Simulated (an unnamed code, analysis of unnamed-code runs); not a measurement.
# The substitutional impurity Mn_B in BP (F-43m) at charge −1, part 2 of 2

How does the lattice of BP (F-43m) respond to Mn_B at charge −1, and which states lie at the filling edge? The model is a cell of 64 host atoms with 1 B taken out and 1 Mn put in.

unnamed code; plane-wave PAW DFT, PBE+U (2 eV); relaxation and single points of a defect supercell at fixed charge in a uniform background.

So far: Starting point; Relaxation, PBE+U (2 eV).

**3. Single point**

Level of this step: plane-wave PAW DFT, PBE+U; single point of a charged defect supercell on the structure relaxed with PBE+U (unnamed code).

Defect states can disperse in a cell of this size, so the energy is taken again at a 2×2×2 shifted mesh, on the relaxed structure. This run also reports how far each state near the gap is spread, and the spin density at the nuclei.

The sampling is now a 2×2×2 shifted mesh.

File qm1_M5.point/input.yaml:

```yaml
crystal:
  checkpoint: "../qm1_M5.relax_smeared.run"
  host: checkpoint
total_charge: -1
basis:
  ecutwfc: 420
  xc_grid: 2
hamiltonian:
  xc: pbe
  hubbard: { sites: [{ species: Mn, l: d, u_eff: 2.0 }] }
kpoints:
  mp_grid: { grid: [2, 2, 2], shift: [0.5, 0.5, 0.5] }
magnetization:
  spin_polarized: true
  initial_magnetization: 5
  spin_locking: { lock_magnetization: hard }
scf:
  occupations: { method: fermi_dirac, width: 0.01 }
  max_iter: 100
output:
  forces: true
  eigenvalues: true
  charged_corrections:
    epsilon: 9.16
    static_epsilon: 9.26
    defect_position: [0.5, 0.5, 0.5]
  eigenstates: { localisation: true }
  populations: true
  efg: {}
checkpoint:
  read: "../qm1_M5.relax_smeared.run"
  write: "../qm1_M5.point.run"
  compress: false
  write_wavefunctions: false
  write_every: 100000
```

Command:

```
> dft run input.yaml --threads 4 --pin off --max-ram 7536MiB --backend cpu --events-out ev --progress --plain --runs-dir out
```

Numbers of over 12 decimals in the logs are rounded to 6 here.

Output:

```text
[...]
Warning: at least one further symmetry operation maps every atom of the structure, as the run holds it, onto an atom to within 2.65e-5 (fractional), and is not used: no operation is sought that the atoms, as the run holds them, miss by more than 2.00e-5, [...]
crystal.checkpoint: the structure is that of <dir>, a `relax` run, at its step 5: its result, under pbe at a charge of -1 e; 64 atoms read, 1 with a starting moment; crystal.structure_sha256 for this input is
[...]
Crystal: 64 atoms, lattice volume = 752.779 Å³
Basis set: ecut = 420 eV, 14771 PW (Γ), exchange–correlation on 128×128×128 points (8 copies of the dense FFT grid, shifted against one another)
Bands: 201, of which v1, the nominal top of the filled ones, is band 135 counted from 1 (134 counted from 0)
Symmetry: 1 space group operations
[...]
k-points: 4 of 8 (time reversal used)
[...]
Starting moments: Σ|m| = 5 μB on 1 of 64 sites; this step starts from the density that it was given
[...]
iter 1 solved again at ethr=3.49e-5 eV; its pass at ethr=3.10e-3 eV (dr2=9.38e-2 eV) is discarded
[...]
SCF iter   8: F=-32926.445036 eV  HF=-32926.445036 eV  |F-HF|=5.35e-8  |Δ(HF+E_count)|=   1.90e-7  Δρ=1.78e-6 (↑1.78e-6 ↓1.19e-6)  dr2=7.31e-8  dr2_m=2.52e-9  M=5.000 μB ∫|m|=5.153 μB  ethr=3.72e-11  ⟨swp⟩=10.5  Hψ=6385  notcnv=0
SCF 1 converged in 8 iterations: F = -32926.445036 eV  dr2 = 7.31e-8
[...]
SCF converged after 8 iterations
Stability checked in part: among states of this total moment the steps that led to this state did not find it unstable. No probe was made; neither looks for a lower state of another moment (fixed_total_moment; see scf.lower_state_search)
Magnetization: 5.0000 μB (137.0000 up, 132.0000 down)
Absolute magnetization: 5.1542 μB (∫|ρ↑−ρ↓|, with the PAW one-centre terms)
[...]
Per-site moments (μB) at R_I (Å): [(0.0009105, 0.814149), (-0.000737935, 0.811802), (-0.000737399, 0.811797), [... 61 left out ...]
Free energy (F): -32926.445036 eV
[...]
Internal energy: -32926.445036 eV  (E = F + TS)
E sigma→0 (E₀):  -32926.445036 eV
Fermi energy:    10.479964 (↑ 10.569805, ↓ 9.995014) eV
[...]
--- Forces (eV/Å), atoms counted from 1 ---
  atom   1  B     -0.00052746     0.00037524     0.00093563
  atom   2  B      0.02752156     0.00780042    -0.00779937
  [... 5 atoms left out ...]
  atom   8  P      0.10219603     0.10192586    -0.10192918
  [... 22 atoms left out ...]
  atom  31  P      0.10204025    -0.10223574     0.10260008
  [... 10 atoms left out ...]
  atom  42  B      0.00765753     0.03703451     0.03674973
  [... 1 atom left out ...]
  atom  44  B      0.03663529     0.00849996     0.03692834
  [... 1 atom left out ...]
  atom  46  P     -0.10113455    -0.10113592    -0.10149740
  [... 6 atoms left out ...]
  atom  53  P     -0.10342950     0.10353434     0.10290160
  [... 3 atoms left out ...]
  atom  57  Mn    -0.00048360     0.00026928     0.00089355
  atom  58  B     -0.00853521     0.03657181    -0.03770260
  atom  59  B      0.03696707     0.03676430     0.00830622
  atom  60  B      0.03688299    -0.00859874    -0.03712315
  [... 4 atoms left out ...]
  max |Σ_I F_I| component: 1.30e-6 eV/Å
--- PAW observables at the nuclei: V_zz in 10²¹ V/m², potentials from the cell's mean, atoms counted from 1 ---
  [... 14 lines on atoms farther from the defect left out ...]
  atom   8  P  V_zz =    -7.827868   η = 0.0001   by run symmetry: allowed
            electrostatic potential = -1496.746374 V   contact ρ = 16015.152121 e/Å³   contact ρ_s (e/Å³): all electrons -0.448838, valence -0.441218
  [... 44 lines on atoms farther from the defect left out ...]
  atom  31  P  V_zz =    -7.829109   η = 0.0001   by run symmetry: allowed
[...]
atom  42  B  V_zz =    -0.161045   η = 0.6631   by run symmetry: allowed
[...]
atom  44  B  V_zz =    -0.160724   η = 0.6633   by run symmetry: allowed
[...]
atom  46  P  V_zz =    -7.827688   η = 0.0001   by run symmetry: allowed
[...]
atom  53  P  V_zz =    -7.831438   η = 0.0002   by run symmetry: allowed
[...]
atom  57  Mn V_zz =    -0.009590   η = 0.5935   by run symmetry: allowed
[...]
atom  58  B  V_zz =    -0.160614   η = 0.6626   by run symmetry: allowed
[...]
atom  59  B  V_zz =    -0.160697   η = 0.6637   by run symmetry: allowed
[...]
atom  60  B  V_zz =    -0.160369   η = 0.6621   by run symmetry: allowed
[...]
--- Charged-cell corrections in eV (Makov–Payne, q = -1.000 e, ε = 9.160 of the electrons, 9.260 with the ions) ---
[...]
E_corr1          = +0.245156  (monopole, q²α_M/2εL)
  F Makov-Payne    = n/a  (the rows are of the electrons' constant alone; dft place-levels tells what screens the charge)
[...]
--- Band table (eV; the first three rows and the last of 8) ---
[...]
[... further k-points left out ...]
Occupation matrices written to <dir>
--- Löwdin populations: 64 sites ---
  site symbol       q [e]    m [muB]
     0      B      3.6880     0.0024
     1      B      3.6899    -0.0010
  [... 5 atoms left out ...]
     7      P      4.6682     0.0809
  [... 22 atoms left out ...]
    30      P      4.6682     0.0809
  [... 10 atoms left out ...]
    41      B      3.6980     0.0177
  [... 1 atom left out ...]
    43      B      3.6980     0.0177
  [... 1 atom left out ...]
    45      P      4.6682     0.0810
  [... 6 atoms left out ...]
    52      P      4.6682     0.0809
  [... 3 atoms left out ...]
    56     Mn     14.1776     3.9696
    57      B      3.6980     0.0176
    58      B      3.6980     0.0176
    59      B      3.6980     0.0176
  [... 4 atoms left out ...]
  spilling = 0.008382 (of n_electrons = 269.000000)
```

The job ended after 78 s (4 threads of Arm Neoverse V2, shared host; peak memory 3.5 GiB; 5 min of CPU time).

Under PBE+U (2 eV) at a 2×2×2 shifted mesh the largest force component on this structure is 0.10 eV/Å, so it isn't at rest in these settings.

States next to the filling edge at the first k-point, on the run's own zero (eigenstates.tsv). The participation number counts the atoms that a state is spread over, of 64; bands count from 0.

| spin | band | energy (eV) | occupation | participation | largest share on | share |
| --- | --- | --- | --- | --- | --- | --- |
| down | 126 | 8.186 | 1.00 | 54.4 | B9 | 0.03 |
| down | 127 | 8.436 | 1.00 | 8.7 | P8 | 0.27 |
| down | 128 | 8.508 | 1.00 | 34.6 | P46 | 0.08 |
| down | 129 | 8.508 | 1.00 | 34.6 | Mn57 | 0.08 |
| down | 130 | 9.053 | 1.00 | 28.7 | Mn57 | 0.13 |
| down | 131 | 9.053 | 1.00 | 28.6 | Mn57 | 0.13 |
| down | 132 | 10.937 | 0.00 | 36.9 | Mn57 | 0.12 |
| down | 133 | 10.937 | 0.00 | 36.9 | Mn57 | 0.12 |
| down | 134 | 11.146 | 0.00 | 56.0 | Mn57 | 0.05 |
| down | 135 | 11.328 | 0.00 | 14.0 | Mn57 | 0.25 |
| down | 136 | 11.447 | 0.00 | 16.0 | Mn57 | 0.23 |
| up | 131 | 8.174 | 1.00 | 54.5 | B9 | 0.03 |
| up | 132 | 8.707 | 1.00 | 55.3 | Mn57 | 0.03 |
| up | 133 | 8.707 | 1.00 | 55.3 | Mn57 | 0.03 |
| up | 134 | 9.427 | 1.00 | 7.8 | Mn57 | 0.27 |
| up | 135 | 10.023 | 1.00 | 10.6 | Mn57 | 0.22 |
| up | 136 | 10.023 | 1.00 | 10.6 | Mn57 | 0.22 |
| up | 137 | 11.118 | 0.00 | 59.0 | B2 | 0.02 |
| up | 138 | 11.118 | 0.00 | 59.0 | B4 | 0.02 |
| up | 139 | 11.129 | 0.00 | 60.2 | P64 | 0.03 |
| up | 140 | 11.607 | 0.00 | 61.6 | P24 | 0.02 |
| up | 141 | 11.607 | 0.00 | 61.6 | P16 | 0.02 |

Under PBE+U (2 eV) at the first k-point of a 2×2×2 shifted mesh, the highest filled state is spin up, spread over 11 of 64 atoms, and the lowest empty one, 0.91 eV above it, is spin down, spread over 37 of 64 atoms.

Löwdin populations of the atoms near the centre, and their excess over far atoms of the same element, which can also hold differences between inequivalent host sites (the log counts sites from 0):

| atom | distance from the centre (Å) | electrons | excess |
| --- | --- | --- | --- |
| Mn57 | 0.00 | 14.178 | - |
| P46 | 2.23 | 4.668 | 0.414 |
| P53 | 2.23 | 4.668 | 0.414 |
| P31 | 2.23 | 4.668 | 0.414 |
| P8 | 2.23 | 4.668 | 0.414 |
| B59 | 3.27 | 3.698 | -0.002 |
| B60 | 3.27 | 3.698 | -0.002 |
| B58 | 3.27 | 3.698 | -0.002 |

The largest moments in the atoms' spheres: Mn57 3.43, B33 0.01, B9 0.01, B17 0.01, B42 0.01, B27 0.01 μB.

Contact couplings A = (2/3) μ0 ge μB gN μN ρs / (2S h), for each element's most abundant magnetic isotope:

| atom | isotope | distance from the centre (Å) | contact spin density (e/Å³) | A (MHz) |
| --- | --- | --- | --- | --- |
| Mn57 | 55Mn | 0.00 | -1.58 | -51.8 |
| P53 | 31P | 2.23 | -0.449 | -24.1 |
| P31 | 31P | 2.23 | -0.449 | -24.1 |
| P8 | 31P | 2.23 | -0.449 | -24.1 |
| P46 | 31P | 2.23 | -0.449 | -24.1 |
| P54 | 31P | 4.98 | 0.183 | 9.8 |
| P56 | 31P | 4.98 | 0.183 | 9.8 |
| P30 | 31P | 4.99 | 0.183 | 9.8 |
| P6 | 31P | 4.99 | 0.183 | 9.8 |
| P32 | 31P | 4.98 | 0.183 | 9.8 |

From the caveats of place-levels on the PBE+U (2 eV) run of this state at a 2×2×2 shifted mesh, each cut to its opening words:

- charge −1 (5 μB): it parts from the run at its places by a charge that spreads by about 2 Å along one vector (1.6 Å or more is wide), by its potential at epsilon 9.16, taken for [...]
- charge −1 (5 μB): its alignment with the host at atomic sites is doubtful: the mean over the far sites moves by -0.1179 eV from their farther parts to their nearer, more than [...]

**4. Results**

| Item | Value |
| --- | --- |
| charge | −1 |
| total moment | 5.00 μB, locked in the input |
| energy gained in the first finished relaxation of this state as set up | 4.36 eV, from the randomly displaced start |
| largest displacement from the ideal sites | 0.26 Å |
| neighbours of Mn57 | P 2.23, P 2.23, P 2.23, P 2.23, B 3.27, B 3.27, B 3.27, B 3.27, B 3.27, B 3.27, B 3.27, B 3.27, B 3.27, B 3.27 Å |
| move of Mn57 off its site | 0.00 Å |
| highest filled state at the first k-point | spin up, spread over 11 of 64 atoms |
| lowest empty state at the first k-point | 0.91 eV above it, spin down, spread over 37 of 64 atoms |
| largest moment in an atom's sphere | 3.43 μB on Mn57 |

**Reading.** At charge −1 the cell relaxes by 4.36 eV from its start (a figure that depends in part on that start) in its first finished relaxation; after the last one (PBE+U (2 eV)) atoms stand up to 0.26 Å from the ideal sites; at the first k-point the highest filled state is spread over 11 of 64 atoms and the lowest empty one lies 0.91 eV above it. place-levels (PBE+U) holds charge −1 at 5 μB, and puts (0/−1) at 0.80 eV above the valence top, with a gap of 1.25 eV. The energy fell by 4.356 eV from the randomly displaced start; against the sites as typed, P53 ends farthest off, by 0.26 Å, once the mean shift is taken out. Against a neutral run at the same places, place-levels reads the difference in charge as wide (2.04 Å where it is widest against the cell, wide from 1.58 Å); the carrier so read can be that of either run. What this leaves open: the impurity's levels and spin depend on the U chosen (Mn d 2.0 eV); force components of up to 0.10 eV/Å remain in a run at the final settings.

[Logs are printed without paths, hosts, clocks, repeated set-up lines and the standing remarks that a program may print on its own settings, such as how far it seeks lower states.]

[Hosts, paths, dates, database ids (printed as entryN), source tags and the programs' standing remarks are cut or masked in the printed files.]

[A defect's name tells the site on which it was built; relaxed atoms can leave that site.]

[For some hosts the program warned that the k-mesh of the response run may be too coarse for force constants and the static dielectric constant; such warnings are not shown here.]
